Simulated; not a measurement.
# Cost against accuracy in the optics of MgS (model structure)

Aim: to see which settings the spectrum of MgS (model structure) depends on, and what each costs. The cell was made here by substitution or stacking, whether or not such a phase is known.

Main program and level: unnamed code; DFT, PBE, plane-wave PAW, default files, scalar-relativistic, independent-particle optical response without local fields.

### Step 1. The structure

The cell holds 4 atoms: 2 S and 2 Mg. Cell: a = 3.835 Å, b = 3.835 Å, c = 28.785 Å, α = 90.0°, β = 90.0°, γ = 90.0°. All Co replaced by Mg in a single layer of CoS. Vacuum lies along c. The height across the vacuum is the one that the program set for its solve, not the one typed.

### Step 2. Relaxation

The structure was built or cut out here, so it is relaxed before any spectrum is computed.

This step: DFT, PBE, plane-wave PAW, default files, scalar-relativistic, relaxation.

The input, input.yaml:

```yaml
crystal:
  lattice:
    - [3.83513095, 0.0, 0.0]
    - [0.0, 3.83513095, 0.0]
    - [0.0, 0.0, 18.35510495]
  atoms:
    - { symbol: S, position: [0.0, 0.0, 0.56790321] }
    - { symbol: S, position: [0.5, 0.5, 0.43209679] }
    - { symbol: Mg, position: [0.5, 0.0, 0.5] }
    - { symbol: Mg, position: [0.0, 0.5, 0.5] }
  periodic: [true, true, false]
kpoints:
  mp_grid: { grid: [7, 7, 1] }
scf:
  occupations: { method: fermi_dirac, width: 0.05 }
hamiltonian:
  xc: pbe
  pseudopotentials: { kind: paw }
output:
  forces: true
  stress: true
relax:
  f_tol: 0.02
  max_steps: 50
  cell: {}
```

Launch:

```console
dft run input.yaml --threads 4 --pin off --max-ram 8192MiB --backend cpu --events-out ev --progress --plain --runs-dir out
```

Numbers of over 12 decimals in the logs are rounded to 6 here.

What it wrote:

```text
[...]
F+E_penalty+E_count = -5656.70380786 eV   max|allowed force component| = 1.084e-3 eV/Å   (the final SCF, on the basis selected at the relaxed cell)
  cell:  # Å, volume = 565.6868 Å³
    - [4.433036, 0, 0.0]
    - [0, 4.433036, 0.0]
    - [0.0, 0.0, 28.785482]
  atoms:
    - { symbol: S, position: [0, 0, 0.357519] }
    - { symbol: S, position: [0.5, 0.5, 0.280132] }
    - { symbol: Mg, position: [0.5, 0, 0.318826] }
    - { symbol: Mg, position: [0, 0.5, 0.318826] }
[key lines of the parts left out:]
SCF converged after 5 iterations
Free energy (F): -5656.703808 eV
Fermi energy:    -4.816519 eV
P = ½ c Tr σ = 0.0210 N/m
```

Wall time 20 s (4 threads of Intel Xeon Platinum 8488C (Sapphire Rapids), shared host); peak memory 0.78 GiB.

With the open boundary the program solves in a cell lengthened to 28.8 Å along the normal; volumes below are of that cell.

The steps of the relaxation:

```csv
step,energy less that of the first step (eV),largest force component (eV/Å),volume (Å³)
1,0.0000,2.2637,423.38
2,-0.9556,0.9234,465.65
3,-1.3756,0.2260,509.95
4,-1.4955,0.1340,557.47
5,-1.4995,0.0309,562.24
6,-1.4996,0.0018,562.21
7*,-1.5114,0.0015,562.21
8,-1.5120,0.0011,565.69
9*,-1.5120,0.0011,565.69
```

Relaxation steps marked * repeat the geometry before them on a plane-wave basis chosen anew for their cell, so energy and pressure can jump there.

The run keeps the 16 symmetry operations that it works with, so distortions that break them were not tested.

```csv
cell as run,before,after,change
a (Å),3.835,4.433,+15.6 %
b (Å),3.835,4.433,+15.6 %
```

The atoms that moved most (Å, along periodic axes as changes of fractional coordinates times the final cell, across vacuum about the mean position):

```csv
atom,dx,dy,dz,length
S1,0.000,0.000,-0.133,0.133
S2,0.000,0.000,0.133,0.133
```

Final coordinates:

```cif
data_structure
_symmetry_space_group_name_H-M 'P 1'
_symmetry_Int_Tables_number 1
_cell_length_a 4.4330
_cell_length_b 4.4330
_cell_length_c 28.7855
_cell_angle_alpha 90.000
_cell_angle_beta 90.000
_cell_angle_gamma 90.000
_cell_volume 565.69
loop_
_atom_site_label
_atom_site_type_symbol
_atom_site_fract_x
_atom_site_fract_y
_atom_site_fract_z
_atom_site_occupancy
S1 S 0.00000 0.00000 0.35752 1
S2 S 0.50000 0.50000 0.28013 1
Mg3 Mg 0.50000 0.00000 0.31883 1
Mg4 Mg 0.00000 0.50000 0.31883 1
```

The relaxation ends with a largest force component of 0.0011 eV/Å.

### Step 3. Spectrum

The spectrum is a sum over vertical transitions between filled and empty bands at the fixed density, so many empty bands are needed.

This step: DFT, PBE, plane-wave PAW, default files, scalar-relativistic, independent-particle optical response without local fields.

The input, input.yaml:

```yaml
crystal:
  lattice:
    - [4.4330362586, 0.0, 0.0]
    - [0.0, 4.4330362586, 0.0]
    - [0.0, 0.0, 17.23]
  atoms:
    - { symbol: S, position: [0.0, 0.0, 0.564644076] }
    - { symbol: S, position: [0.5, 0.5, 0.435355924] }
    - { symbol: Mg, position: [0.5, 0.0, 0.5] }
    - { symbol: Mg, position: [0.0, 0.5, 0.5] }
kpoints:
  mp_grid: { grid: [6, 6, 1] }
scf:
  occupations: { method: fixed }
hamiltonian:
  xc: pbe
  pseudopotentials: { kind: paw }
output:
  optics:
    e_range: [0, 10]
    de: 0.05
    sigma: 0.15
    nscf_kmesh: { grid: [12, 12, 1] }
    bands: { spectra_wanted_up_to: 10 }
```

What it wrote:

```text
[...]
Crystal: 4 atoms, lattice volume = 338.601 Å³
Basis set: ecut = 420 eV, 6665 PW (Γ)
Bands: 20, of which v1, the nominal top of the filled ones, is band 16 counted from 1 (15 counted from 0)
[...]
k-points: 10 of 36
[...]
SCF 1 converged in 8 iterations: F = -5656.703800 eV  dr2 = 5.85e-12
[...]
SCF converged after 8 iterations
Free energy (F): -5656.703800 eV
[...]
Fermi energy:    -4.122849 eV
[...]
(head of the table of spectra)
# eps_inf(xx yy zz) = 1.997342 1.997342 1.779372
# eps_inf_bands = all
# eps_inf_summed_bands(xx yy zz) = 1.979257 1.979257 1.757883
# eps_inf_completed(xx yy zz) = 1.997342 1.997342 1.779372
# k_sum = mesh_cells
# eps2_relative_error = 0.0007
# eps_inf_relative_error = 0.0041
# f_sum_n_eff(xx yy zz) = 13.464081 13.464081 13.071868 of n_electrons = 32.000000
# f_sum_n_eff_momentum_only(xx yy zz) = 16.140433 16.140433 15.714115
# n_bands = 45
# n_bands_set_by = photon_energy
# valid_up_to_ev = 13.479399
# evaluated_top_ev = 90.650000
# all_electron_strengths = true
# band_completion = completed
# lanczos_steps = 11
# wanted_up_to_ev = 10.000000
# change_inside_cells = 0.0015 (estimated)
```

Run time: 23 s. Hardware: 4 threads; peak memory 1 GiB.

Read-outs, printed or worked out from the files:

```
static polarisability along x                         : 1.367 Å
onset (0.5 % absorbance, or the direct gap if higher) : 4.225 eV
strongest absorbance peak                             : 7.661 eV
peak absorbance                                       : 15.41 %
least direct gap on the mesh                          : 4.225 eV
bands summed                                          : 45
spectra valid up to                                   : 13.48 eV
program's estimate of the k-sum error in Im epsilon   : 0.07 %
electrons in the f-sum                                : 13.46
```

The absorbance of the free sheet, E ∥ x or y has structure finer than the step of the table below, so its rows give means over 0.5 eV, whole bins alone (the curve runs from 0 to 10 eV). Peaks (eV: height): 6.40: 15.2, 7.10: 13.7, 7.65: 15.4.

The absorbance of the free sheet, E ∥ x or y by photon energy; means over each step:

```csv
photon energy (eV),"absorbance of the free sheet, E ∥ x or y (%)"
3.5,0
4.0,0.298
4.5,2.40
5.0,4.64
5.5,7.06
6.0,13.8
6.5,13.8
7.0,12.5
7.5,12.7
8.0,12.6
8.5,10.8
9.0,6.09
9.5,3.42
```

### Step 4. Coarser mesh, 4×4×1

The spectrum is a sum over the zone, so the mesh is the first thing to converge.

input.yaml, as its differences from that of step 3:

```diff
@@ -22,3 +22,3 @@
     sigma: 0.15
-    nscf_kmesh: { grid: [12, 12, 1] }
+    nscf_kmesh: { grid: [4, 4, 1] }
     bands: { spectra_wanted_up_to: 10 }
```

What it wrote:

```text
[...]
Crystal: 4 atoms, lattice volume = 338.601 Å³
Basis set: ecut = 420 eV, 6665 PW (Γ)
Bands: 20, of which v1, the nominal top of the filled ones, is band 16 counted from 1 (15 counted from 0)
[...]
k-points: 10 of 36
[...]
SCF 1 converged in 8 iterations: F = -5656.703800 eV  dr2 = 5.85e-12
[...]
SCF converged after 8 iterations
Free energy (F): -5656.703800 eV
[...]
Fermi energy:    -4.122849 eV
[...]
(head of the table of spectra)
# eps_inf(xx yy zz) = 1.996809 1.996809 1.779736
# eps_inf_bands = all
# eps_inf_summed_bands(xx yy zz) = 1.978971 1.978971 1.757883
# eps_inf_completed(xx yy zz) = 1.996809 1.996809 1.779736
# k_sum = mesh_cells
# eps2_relative_error = 0.0018
# eps_inf_relative_error = 0.0047
# f_sum_n_eff(xx yy zz) = 13.461483 13.461483 13.077508 of n_electrons = 32.000000
# f_sum_n_eff_momentum_only(xx yy zz) = 16.122598 16.122598 15.725186
# n_bands = 45
# n_bands_set_by = photon_energy
# valid_up_to_ev = 13.521251
# evaluated_top_ev = 90.550000
# all_electron_strengths = true
# band_completion = completed
# lanczos_steps = 14
# wanted_up_to_ev = 10.000000
# change_inside_cells = 0.0042 (estimated)
```

It took 9.6 s on 4 threads; peak memory 0.91 GiB; 33 s of CPU time.

This step gave:

- strongest absorbance peak: 7.660 eV
- peak absorbance: 15.42 %
- spectra valid up to: 13.52 eV
- program's estimate of the k-sum error in Im epsilon: 0.18 %

The absorbance of the free sheet has structure finer than the step of the table below, so its rows give means over 0.25 eV, whole bins alone (the curve runs from 0 to 10 eV). Peaks (eV: height): base run 6.400: 15.2, 7.100: 13.7, 7.650: 15.4; coarser mesh, 4×4×1 6.400: 15.2, 7.100: 13.8, 7.650: 15.4.

The runs together. The absorbance of the free sheet by photon energy; means over each step:

```csv
photon energy (eV),base run (%),"coarser mesh, 4×4×1 (%)"
3.75,2.3e-4,2.2e-4
4.00,0.115,0.115
4.25,1.50,1.51
4.50,2.50,2.50
4.75,2.77,2.77
5.00,4.75,4.75
5.25,6.31,6.31
5.50,6.71,6.71
5.75,10.2,10.2
6.00,14.0,14.0
6.25,15.0,15.0
6.50,14.3,14.3
6.75,11.4,11.3
7.00,13.0,13.0
7.25,12.0,12.0
7.50,12.4,12.4
7.75,14.4,14.4
8.00,12.5,12.4
8.25,11.6,11.6
8.50,11.4,11.5
8.75,8.05,8.04
9.00,6.01,6.00
9.25,4.95,4.97
9.50,3.33,3.33
9.75,2.54,2.54
```

The static polarisability stays at 1.37 Å, the least direct gap stays at 4.23 eV, the onset stays at 4.23 eV and the strongest peak stays at 7.66 eV, in 42 % of the base run's time.

### Step 5. Line width, 0.03 eV

Only the lines' width or shape changes, not the transitions.

input.yaml, as its differences from that of step 4:

```diff
@@ -21,4 +21,4 @@
     de: 0.05
-    sigma: 0.15
-    nscf_kmesh: { grid: [4, 4, 1] }
+    sigma: 0.03
+    nscf_kmesh: { grid: [12, 12, 1] }
     bands: { spectra_wanted_up_to: 10 }
```

What it wrote:

```text
[...]
Crystal: 4 atoms, lattice volume = 338.601 Å³
Basis set: ecut = 420 eV, 6665 PW (Γ)
Bands: 20, of which v1, the nominal top of the filled ones, is band 16 counted from 1 (15 counted from 0)
[...]
k-points: 10 of 36
[...]
SCF 1 converged in 8 iterations: F = -5656.703800 eV  dr2 = 5.85e-12
[...]
SCF converged after 8 iterations
Free energy (F): -5656.703800 eV
[...]
Fermi energy:    -4.122849 eV
[...]
(head of the table of spectra)
# eps_inf(xx yy zz) = 1.997180 1.997180 1.779190
# eps_inf_bands = all
# eps_inf_summed_bands(xx yy zz) = 1.977145 1.977145 1.755172
# eps_inf_completed(xx yy zz) = 1.997180 1.997180 1.779190
# k_sum = mesh_cells
# eps2_relative_error = 0.0007
# eps_inf_relative_error = 0.0041
# f_sum_n_eff(xx yy zz) = 13.316887 13.316887 12.881373 of n_electrons = 32.000000
# f_sum_n_eff_momentum_only(xx yy zz) = 15.959764 15.959764 15.468640
# n_bands = 43
# n_bands_set_by = photon_energy
# valid_up_to_ev = 13.087606
# evaluated_top_ev = 89.500000
# all_electron_strengths = true
# band_completion = completed
# lanczos_steps = 13
# wanted_up_to_ev = 10.000000
# change_inside_cells = 0.0022 (estimated)
```

It took 23 s on 4 threads; peak memory 0.98 GiB.

Read-outs, printed or worked out from the files:

| Property | Result |
| --- | --- |
| strongest absorbance peak | 7.614 eV |
| peak absorbance | 21.33 % |
| bands summed | 43 |
| spectra valid up to | 13.09 eV |
| program's estimate of the k-sum error in Im epsilon | 0.07 % |
| electrons in the f-sum | 13.32 |

The absorbance of the free sheet has structure finer than the step of the table below, so its rows give means over 0.25 eV, whole bins alone (the curve runs from 0 to 10 eV). Peaks (eV: height): base run 6.400: 15.2, 7.100: 13.7, 7.650: 15.4; line width, 0.03 eV 5.850: 20.8, 6.500: 16.9, 7.100: 15.0, 7.600: 21.0, 8.550: 13.9.

The runs together. Absorbance of the free sheet against photon energy; means over each step:

```csv
photon energy (eV),base run (%),"line width, 0.03 eV (%)"
3.75,2.3e-4,0
4.00,0.115,2.6e-5
4.25,1.50,1.60
4.50,2.50,2.54
4.75,2.77,2.49
5.00,4.75,4.92
5.25,6.31,6.37
5.50,6.71,6.62
5.75,10.2,9.99
6.00,14.0,13.8
6.25,15.0,15.0
6.50,14.3,14.8
6.75,11.4,10.5
7.00,13.0,13.5
7.25,12.0,12.0
7.50,12.4,11.8
7.75,14.4,14.6
8.00,12.5,12.3
8.25,11.6,11.4
8.50,11.4,12.1
8.75,8.05,7.56
9.00,6.01,6.00
9.25,4.95,4.95
9.50,3.33,3.21
9.75,2.54,2.27
```

The static polarisability stays at 1.37 Å, the least direct gap stays at 4.23 eV, the onset stays at 4.23 eV and the strongest peak goes from 7.66 to 7.61 eV, at about the same cost.

### Step 6. A changed input

In this try the input is made faulty on purpose, to show what that does.

input.yaml, as its differences from that of step 5:

```diff
@@ -14,2 +14,3 @@
   occupations: { method: fixed }
+  max_iter: 60
 hamiltonian:
@@ -19,5 +20,5 @@
   optics:
-    e_range: [0, 10]
+    e_range: [20, 0]
     de: 0.05
-    sigma: 0.03
+    sigma: 0.15
     nscf_kmesh: { grid: [12, 12, 1] }
```

What it wrote:

```text
Error: invalid value for `output.optics.e_range`: [20, 0] eV must be finite with min < max
```

It took 0.06 s on 4 threads; peak memory 0.093 GiB.

The run ended with an error.

The program's message: “Error: invalid value for `output.optics.e_range`: [20, 0] eV must be finite with min < max”

The change that led to it: output.optics.e_range = [20, 0].

The base run's input doesn't have this fault.

[end of part 1 of 2]

[Logs are printed without paths, hosts, clocks, repeated set-up lines and the standing remarks that a program may print on its own settings, such as how far it seeks lower states.]

[Hosts, paths, dates, database ids (printed as entryN), source tags and the programs' standing remarks are cut or masked in the printed files.]
